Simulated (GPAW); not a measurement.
# CdTe: optical spectrum from first principles

Wanted: where CdTe starts to absorb, how strongly, and its refractive index. The cell comes from an older database entry, whose edges can differ from later determinations, mostly by under a per cent.

Calculated with GPAW 26.7.0; DFT, PBE, plane-wave PAW (GPAW data sets), scalar-relativistic, RPA, optical limit.

The database entry behind the starting cell differs from later determinations by our own check (an axis about 1.1 % short against later determinations), so it need not match the best structure at ambient conditions.

### Step 1. The structure

Symmetry: F-43m, No. 216, cubic system. Conventional cell: a = 6.410 Å, b = 6.410 Å, c = 6.410 Å, α = 90.00°, β = 90.00°, γ = 90.00°. Te has 4 Cd at 2.78 Å nearest. Nearest to Cd lie 4 Te at 2.78 Å. Farther neighbours and most contacts between anions are not listed.

As a file:

```xyz
2
Lattice="0.0000 3.2050 3.2050 3.2050 0.0000 3.2050 3.2050 3.2050 0.0000" Properties=species:S:1:pos:R:3 pbc="T T T"
Te    4.8075    4.8075    4.8075
Cd    0.0000    0.0000    0.0000
```

### Step 2. Dielectric function, RPA

Local fields let the induced charge screen the field inside the cell, which as a rule lowers ε, most along directions where the density is uneven.

df.py

```python
from gpaw.response.df import DielectricFunction

df = DielectricFunction('full.gpw', frequencies={'type': 'nonlinear', 'domega0': 0.03, 'omega2': 8},
                        ecut=50,
                        eta=0.15,
                        nbands=40,
                        txt='df.txt')
for direction in ['x']:
    df.get_dielectric_function(xc='RPA', direction=direction, filename=f'df_{direction}.csv')
```

Launch:

```bash
$ OMP_NUM_THREADS=1 python df.py
```

Numbers of over 12 decimals in the logs are rounded to 6 here.

Output:

```text
Using integrator: PointIntegrator
NonLinearFrequencyDescriptor(from 0.000 to 42.921 eV, 445 points)
Nonperiodic BCs:  [False False False]
Using integrator: PointIntegrator
NonLinearFrequencyDescriptor(from 0.000 to 42.921 eV, 445 points)
Nonperiodic BCs:  [False False False]

Calculating chi0 body with:
    Ground state adapter containing:
    Number of spins: 1
    Number of kpoints: 729
    Number of irreducible kpoints: 35
    Number of completely occupied states: 9
    Number of partially occupied states: 9

    Linear response parametrization:
    q_c: [0.0, 0.0, 0.0]
    Number of frequency points: 445
    Planewave cutoff: 50.0
    Number of bands: 40
    Number of planewaves: 59
    Broadening (eta): 0.15

Integrating chi0 body.

Symmetries of q_c:
    Direct symmetries (Uq -> q): 24
    Indirect symmetries (TUq -> q): 24
In total 48 allowed symmetries.

35 groups of equivalent kpoints. 95.198903% reduction.

Integral kind: spectral function

Calculating chi0 optical extensions with:
    Ground state adapter containing:
    Number of spins: 1
    Number of kpoints: 729
    Number of irreducible kpoints: 35
    Number of completely occupied states: 9
    Number of partially occupied states: 9

    Linear response parametrization:
    Number of frequency points: 445
    Planewave cutoff: 50.0
    Number of bands: 40
    Number of planewaves: 59
    Broadening (eta): 0.15
Integrating chi0 head and wings.

Symmetries of q_c:
    Direct symmetries (Uq -> q): 24
    Indirect symmetries (TUq -> q): 24
In total 48 allowed symmetries.

35 groups of equivalent kpoints. 95.198903% reduction.

Integral kind: spectral function wings
```

The job ended after 6.1 s (1 thread of AMD EPYC 9R14 (Zen 4), shared host; peak memory 0.3 GiB).

Read-outs, printed or worked out from the files:

| Property | Result |
| --- | --- |
| electronic dielectric constant ε∞, mean over x, y and z (by symmetry where fewer were run) | 8.626 |
| main peak of Im epsilon, first axis | 4.418 eV |

The Im ε, E ∥ x has structure finer than the step of the table below, so its rows give means over 0.5 eV, whole bins alone (the curve runs from 0 to 14.0 eV). Peaks (eV: height): 0.88: 3.11, 1.77: 3.85, 3.43: 7.68, 4.42: 12.2, 5.17: 8.98.

Values under the direct gap are tails of Lorentzian lines. Im ε, E ∥ x against photon energy; means over each step:

photon energy (eV), Im ε, E ∥ x and a bar:
```
      0.5        0.7 
      1.0        1.9 ####
      1.5        1.7 ###
      2.0        2.7 ######
      2.5        5.7 ###############
      3.0        6.1 ################
      3.5        6.8 ##################
      4.0        6.5 #################
      4.5       10.8 ##############################
      5.0        8.0 ######################
      5.5        7.5 ####################
      6.0        5.5 ##############
      6.5        5.0 #############
      7.0        3.9 ##########
      7.5        3.2 ########
      8.0        2.4 #####
      8.5        1.8 ###
      9.0        1.5 ##
      9.5        1.4 ##
     10.0        1.2 ##
     10.5        0.9 #
     11.0        0.9 #
     11.5        1.0 #
     12.0        0.7 
     12.5        0.7 
     13.0        0.8 
     13.5        0.7
```

The Re ε, E ∥ x by photon energy:

photon energy (eV), Re ε, E ∥ x and a bar from the least value:
```
      0.0        8.6 ############################
      0.5        9.1 #############################
      1.0        7.1 ########################
      1.5        9.4 ##############################
      2.0        8.5 ############################
      2.5        8.6 ############################
      3.0        7.8 ##########################
      3.5        5.0 ###################
      4.0        6.9 ########################
      4.5        2.5 ############
      5.0        2.1 ###########
      5.5       -1.7 #
      6.0       -0.6 ####
      6.5       -1.5 ##
      7.0       -2.2 
      7.5       -1.5 ##
      8.0       -1.5 ##
      8.5       -1.3 ##
      9.0       -0.8 ###
      9.5       -0.7 ####
     10.0       -0.6 ####
     10.5       -0.3 #####
     11.0       -0.2 #####
     11.5       -0.1 #####
     12.0       -0.2 #####
     12.5        0.1 ######
     13.0        0.2 ######
     13.5        0.1 ######
```

The reflectivity at normal incidence, E ∥ x has structure finer than the step of the table below, so its rows give means over 0.5 eV, whole bins alone (the curve runs from 0 to 14.0 eV). Peaks (eV: height): 2.36: 31.5, 3.43: 31.4, 4.56: 42.1, 5.56: 44.9, 6.99: 44.1, 7.73: 44.7, 10.17: 36.7.

Reflectivity at normal incidence, E ∥ x against photon energy; means over each step:

```
photon energy (eV)  reflectivity at normal incidence, E ∥ x (%)
               0.5                                         25.5
               1.0                                         23.6
               1.5                                         26.0
               2.0                                         26.2
               2.5                                         30.1
               3.0                                         29.1
               3.5                                         29.3
               4.0                                         29.2
               4.5                                         40.1
               5.0                                         35.3
               5.5                                         42.0
               6.0                                         36.1
               6.5                                         38.3
               7.0                                         42.0
               7.5                                         39.3
               8.0                                         41.3
               8.5                                         41.2
               9.0                                         34.6
               9.5                                         32.5
              10.0                                         32.1
              10.5                                         28.6
              11.0                                         21.1
              11.5                                         20.6
              12.0                                         23.6
              12.5                                         14.9
              13.0                                         13.4
              13.5                                         14.9
```

The Im ε, E ∥ x has structure finer than the step of the table below, so its rows give means over 0.5 eV, whole bins alone (the curve runs from 0 to 14.0 eV). Peaks (eV: height): without local fields 0.88: 3.12, 3.43: 8.73, 4.38: 15.6, 5.12: 11.2; with local fields 0.88: 3.11, 1.77: 3.85, 3.43: 7.68, 4.42: 12.2, 5.17: 8.98.

Values under the direct gap are tails of Lorentzian lines. Table of Im ε, E ∥ x by photon energy; means over each step:

```
photon energy (eV)  without local fields  with local fields
               0.5                 0.666              0.656
               1.0                  1.95               1.93
               1.5                  1.79               1.70
               2.0                  2.91               2.72
               2.5                  6.25               5.73
               3.0                  6.83               6.06
               3.5                  7.75               6.83
               4.0                  8.35               6.54
               4.5                  13.5               10.8
               5.0                  10.2               8.04
               5.5                  8.84               7.48
               6.0                  7.08               5.47
               6.5                  5.80               5.02
               7.0                  4.04               3.87
               7.5                  3.26               3.22
               8.0                  2.27               2.37
               8.5                  1.74               1.80
               9.0                  1.60               1.49
               9.5                  1.35               1.36
              10.0                  1.16               1.23
              10.5                 0.930              0.894
              11.0                 0.966              0.925
              11.5                 0.920              0.995
              12.0                 0.635              0.741
              12.5                 0.700              0.660
              13.0                 0.761              0.756
              13.5                 0.676              0.675
```

The refractive index n and extinction k by photon energy:

```
photon energy (eV)      n       k
               0.0   2.94       0
               0.5   3.02  0.0800
               1.0   2.69   0.367
               1.5   3.07   0.211
               2.0   2.94   0.353
               2.5   3.09   0.974
               3.0   2.97    1.01
               3.5   2.64    1.40
               4.0   2.80   0.986
               4.5   2.70    2.19
               5.0   2.25    1.73
               5.5   1.79    2.22
               6.0   1.56    1.75
               6.5   1.33    1.81
               7.0   1.04    1.80
               7.5   1.08    1.63
               8.0  0.818    1.48
               8.5  0.671    1.33
               9.0  0.679    1.14
               9.5  0.625    1.06
              10.0  0.659    1.03
              10.5  0.559   0.811
              11.0  0.634   0.754
              11.5  0.689   0.769
              12.0  0.539   0.693
              12.5  0.624   0.531
              13.0  0.687   0.561
              13.5  0.622   0.536
```

From ε follow the optical constants at some laser and lamp lines:

```
wavelength (nm)     n      k  R (%)     1/α
            633  2.89  0.385   24.3  131 nm
            532  3.35  0.758   31.2   56 nm
            450  2.83  0.960   27.4   37 nm
            365  2.84  1.326   31.2   22 nm
            308  2.87  0.990   28.0   25 nm
            248  2.25  1.733   33.7   11 nm
            193  1.38  1.853   39.3  8.3 nm
```

Below the direct gap, k and the depth come from the tails of the Lorentzian lines, not from transitions.

Rows near the edge hang on the gap, which this functional as a rule makes too small, and phonon-assisted absorption is left out.

### Step 3. Results

```
electronic dielectric constant ε∞, mean over x, y and z (by symmetry where fewer were run) (RPA) : 8.63
main peak of Im epsilon, first axis                                                              : 4.42 eV
```

**Reading.** At this level (PBE, RPA) CdTe has ε∞ = 8.63 and n = 3.09 at 1550 nm, and Im ε peaks at 4.4 eV. Local fields change the static value along x from 9.58 to 8.63 (-10 %). Distinct maxima of Im ε, read by a parabola through the highest points, lie at 2.63 eV (6.3), 3.45 eV (7.7), 4.42 eV (12) and 5.19 eV (9.0). Excitons and phonon-assisted transitions are missing; PBE gaps are as a rule too small, which pulls the onset down and ε∞ up. Spin-orbit coupling is left out although heavy atoms are present. The sum runs over mesh points, so small or evenly spaced maxima can still be ripples of the mesh. In this version of GPAW the matrix elements of the optical limit are incomplete, which can lower ε − 1 by up to a tenth where first-row anions or d states rule, and shift it by more in d metals.

[Machine, clock and banner lines and Python warnings are left out of the logs.]

[Logs are printed without paths, hosts, clocks, repeated set-up lines and the standing remarks that a program may print on its own settings, such as how far it seeks lower states.]

[Hosts, paths, dates, database ids (printed as entryN), source tags and the programs' standing remarks are cut or masked in the printed files.]
